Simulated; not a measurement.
# Band gap of LiBH4 (Ama2) from density functionals to GW, part 2 of 2

Wanted: a ladder of band gaps for LiBH4 (Ama2), from density functionals to G0W0.

Density functionals, hybrids and G0W0, plane waves, PAW. Known limits of the many-body steps: finite bands, screening cutoff and k mesh; no spin-orbit coupling in G0W0.

So far. Step 10 (G0W0@HSE06, 2×4×4 mesh, 419 empty bands, screening to …): Over 11 of 14 irreducible mesh points the G0W0 gap is 8.667 eV, from k = (0.000, 0.000, 0.250) to k = (0.000, -0.500, -0.500). The HSE06 gap of this run on the mesh is 6.607 eV. The two states that bound the G0W0 gap lie that far apart at the start, so the correction of the gap is 8.667 − 6.607 = +2.060 eV.

In doubt: masses and optical values from hybrid runs of this build are listed as unsure (steps 10, 11), which bears on the screening that GW takes from such a start.

### 12. Gap and time by level

Each gap is the least one over the points named; times are wall times on shared hosts, not benchmarks. A G0W0 time includes the run's own self-consistent start. Runs with listed points see these and the mesh alone, so an edge that moves elsewhere is missed. Rows marked * are further runs, not shown as steps, whose inputs differ from the G0W0 step on the same start in the columns given; solver thresholds can differ too. Symmetry makes (0.000, 0.500, -0.500) and (0.000, -0.500, -0.500) one point.

```csv
level,mesh,"files, cutoff","bands summed, screening",points,gap (eV),valence top,conduction bottom,least direct gap (eV),time
LDA,4×6×6,"soft_2 PAW, 420 eV",-,mesh and listed points,4.958,"(0.000, 0.000, 0.333)","(0.000, 0.500, -0.500)",5.804,2.6 s
PBEsol,4×6×6,"soft_2 PAW, 420 eV",-,mesh and listed points,5.156,"(0.000, 0.000, 0.333)","(0.000, 0.500, -0.500)",5.982,2.4 s
PBE,4×6×6,"soft_2 PAW, 420 eV",-,mesh and path,5.408,"(0.000, 0.000, 0.333)","(0.000, 0.500, -0.500)",6.205,3.2 s
r2SCAN,4×6×6,"soft_2 PAW, 500 eV",-,mesh and listed points,5.793,"(0.000, 0.000, 0.333)","(0.000, 0.500, -0.500)",6.621,2.7 s
HSE06,2×4×4,"soft_2 PAW, 420 eV",-,mesh and listed points,6.597,"(0.000, 0.000, 0.333)","(0.000, 0.500, -0.500)",7.471,12 s
PBE0,2×4×4,"soft_2 PAW, 420 eV",-,mesh and listed points,7.335,"(0.000, 0.000, 0.333)","(0.000, 0.500, -0.500)",8.218,21 s
DDH-PBE0,2×4×4,"soft_2 PAW, 420 eV",-,mesh and listed points,8.406,"(0.000, 0.000, 0.333)","(0.000, 0.500, -0.500)",9.334,13 s
G0W0@PBE*,2×4×4,"soft_2 PAW, 420 eV","78, 45 eV",11 of 14 irreducible mesh points,7.652,"(0.000, 0.000, 0.250)","(0.000, -0.500, -0.500)",8.611,9.1 s
G0W0@PBE*,2×4×4,"soft_2 PAW, 420 eV","204, 90 eV",11 of 14 irreducible mesh points,7.911,"(0.000, 0.000, 0.250)","(0.000, -0.500, -0.500)",8.824,12 s
G0W0@PBE,2×4×4,"soft_2 PAW, 420 eV","429, 150 eV",11 of 14 irreducible mesh points,8.097,"(0.000, 0.000, 0.250)","(0.000, -0.500, -0.500)",8.982,12 s
G0W0@HSE06,2×4×4,"soft_2 PAW, 420 eV","429, 150 eV",11 of 14 irreducible mesh points,8.667,"(0.000, 0.000, 0.250)","(0.000, -0.500, -0.500)",9.585,43 s
G0W0@PBE0,2×4×4,"soft_2 PAW, 420 eV","429, 150 eV",11 of 14 irreducible mesh points,8.883,"(0.000, 0.000, 0.250)","(0.000, -0.500, -0.500)",9.813,30 s
```

### 13. What came out

```json
{
 "LDA, over mesh and listed points": "4.958 eV",
 "PBEsol, over mesh and listed points": "5.156 eV",
 "PBE, over mesh and path": "5.408 eV",
 "r2SCAN, over mesh and listed points": "5.793 eV",
 "HSE06, over mesh and listed points": "6.597 eV",
 "PBE0, over mesh and listed points": "7.335 eV",
 "DDH-PBE0, over mesh and listed points": "8.406 eV",
 "G0W0@PBE (429 bands, 2×4×4), over 11 of 14 irreducible mesh points": "8.097 eV",
 "G0W0@HSE06, over 11 of 14 irreducible mesh points": "8.667 eV",
 "G0W0@PBE0, over 11 of 14 irreducible mesh points": "8.883 eV",
 "known limits": "finite bands, screening cutoff and k mesh; no spin-orbit coupling in G0W0"
}
```

The rows run from 4.958 eV (LDA) to 8.883 eV (G0W0@PBE0). They differ in mesh, plane-wave cutoff, bands and screening cutoff of G0W0 and the points over which the gap was sought as well as in level, so only pairs that share these are like for like. PBEsol against LDA: 5.156 − 4.958 = +0.198 eV, with the same mesh, files and cutoff, and both edges at the same k points. PBE against PBEsol: 5.408 − 5.156 = +0.252 eV, with the same mesh, files and cutoff, and both edges at the same k points. PBE0 against HSE06: 7.335 − 6.597 = +0.738 eV, with the same mesh, files and cutoff, and both edges at the same k points. DDH-PBE0 against PBE0: 8.406 − 7.335 = +1.071 eV, with the same mesh, files and cutoff, and both edges at the same k points. G0W0@HSE06 against G0W0@PBE with 429 bands: 8.667 − 8.097 = +0.570 eV, with the same mesh, files and cutoffs, and both edges at the same k points. G0W0@PBE0 against G0W0@HSE06 with 429 bands: 8.883 − 8.667 = +0.216 eV, with the same mesh, files and cutoffs, and both edges at the same k points. The dielectric-dependent hybrid took 0.387 of exact exchange, against 0.25 in PBE0. G0W0@PBE (429 bands, 2×4×4) moves the gap of its own start on the mesh by 8.097 − 5.416 = +2.681 eV, between the same two levels. Over mesh and path, PBE puts the valence top at k = (0.000, 0.000, 0.333), where no G0W0 correction was computed. The G0W0 gap over the whole zone is therefore not known from this run; at its settings it can only be equal to or under the 8.097 eV found, and no correction is carried over from another point. For the start itself the gap is 5.408 eV over mesh and path and 5.416 eV on the mesh of the G0W0 run, in runs that differ in mesh (4×6×6 and 2×4×4). G0W0@HSE06 moves the gap of its own start on the mesh by 8.667 − 6.607 = +2.060 eV, between the same two levels. Over mesh and listed points, HSE06 puts the valence top at k = (0.000, 0.000, 0.333), where no G0W0 correction was computed. The G0W0 gap over the whole zone is therefore not known from this run; at its settings it can only be equal to or under the 8.667 eV found, and no correction is carried over from another point. For the start itself the gap is 6.597 eV over mesh and listed points and 6.607 eV on the mesh of the G0W0 run. G0W0@PBE0 moves the gap of its own start on the mesh by 8.883 − 7.344 = +1.539 eV, between the same two levels. Over mesh and listed points, PBE0 puts the valence top at k = (0.000, 0.000, 0.333), where no G0W0 correction was computed. The G0W0 gap over the whole zone is therefore not known from this run; at its settings it can only be equal to or under the 8.883 eV found, and no correction is carried over from another point. For the start itself the gap is 7.335 eV over mesh and listed points and 7.344 eV on the mesh of the G0W0 run. For G0W0@PBE: from 78 bands and 45 eV to 429 bands and 150 eV the gap moves by 8.097 − 7.652 = +0.445 eV (rung by rung 7.652, 7.911, 8.097 eV); bands and screening cutoff rise together, so their parts are not told apart. A line in one over the bands through the two highest rungs gives 8.097 + (8.097 − 7.911) × 204 / (429 − 204) = 8.266 eV, and through the pair below 7.911 + (7.911 − 7.652) × 78 / (204 − 78) = 8.071 eV. The two differ by 0.195 eV, not under the 0.030 eV asked, so the law does not hold well over these rungs and the limit is not known. The other G0W0 rows are shown at one basis each (429 bands), so their distance from the limit is not known here. The G0W0 runs are scalar-relativistic. No pair of G0W0 runs that differ in the mesh alone is shown (2×4×4 is a supercell whose nearest images lie 13 Å apart), so the error from the mesh is not known here. G0W0@PBE runs of this series with other atomic data on the same mesh, not shown as steps, give 8.157 eV (hard PAW, 800 eV, 631 bands, screening to 195 eV); where bands and cutoffs differ too, the part of the files is not isolated.

Measured cost of this study's runs, whether or not they are used above (LiBH4, 12 atoms), all on 1 × NVIDIA H100 80GB HBM3 (shared by up to 3 runs) with 3 threads of AMD EPYC 7R13 (Zen 3), shared host:

| run | level | k-mesh | cutoff | empty bands | screening cutoff | frequencies | wall time |
| --- | --- | --- | --- | --- | --- | --- | --- |
| SCF and bands | PBE | 4×6×6 | 420 eV | – | – | – | 3.2 s |
| G0W0 | PBE | 2×4×4 | 420 eV | 419 | 150 eV | contour deformation | 12 s |
| SCF and bands | HSE06 | 2×4×4 | 420 eV | – | – | – | 12 s |
| SCF and bands | r2SCAN | 4×6×6 | 500 eV | – | – | – | 2.7 s |
| G0W0 | PBE | 2×4×4 | 420 eV | 68 | 45 eV | contour deformation | 9.1 s |
| G0W0 | PBE | 2×4×4 | 420 eV | 194 | 90 eV | contour deformation | 12 s |
| G0W0 | HSE06 | 2×4×4 | 420 eV | 419 | 150 eV | contour deformation | 43 s |
| G0W0 | PBE | 2×4×4 | 800 eV | 621 | 195 eV | contour deformation | 18 s |
| SCF and bands | PBE0 | 2×4×4 | 420 eV | – | – | – | 21 s |
| SCF and bands | LDA | 4×6×6 | 420 eV | – | – | – | 2.6 s |
| SCF and bands | PBEsol | 4×6×6 | 420 eV | – | – | – | 2.4 s |
| G0W0 | PBE0 | 2×4×4 | 420 eV | 419 | 150 eV | contour deformation | 30 s |
| SCF and bands | dielectric-dependent PBE0 | 2×4×4 | 420 eV | – | – | – | 13 s |

[Paths, hosts, dates, memory and timing lines, banners, echoed tables and standing remarks are left out of the program output.]

[Logs are printed without paths, hosts, clocks, repeated set-up lines and the standing remarks that a program may print on its own settings, such as how far it seeks lower states.]

[Runs of the session that timed out or met a known fault of the program may be left out.]

[Cells called generated may have been cut or substituted from an entry of the Crystallography Open Database or the Materials Project.]

[Hosts, paths, dates, database ids (printed as entryN), source tags and the programs' standing remarks are cut or masked in the printed files.]

[Where an RPA ε∞ is given, it is that of the G0W0 mesh and is not shown converged in it. Names of k-points follow the symmetry that the program found, which can be lower than the space group named. Band edges on a path are those of the sampled points; other points can move an edge, and change direct to indirect where valleys lie close.]

[Hybrid gaps are those of their k-mesh and are not shown converged in it.]
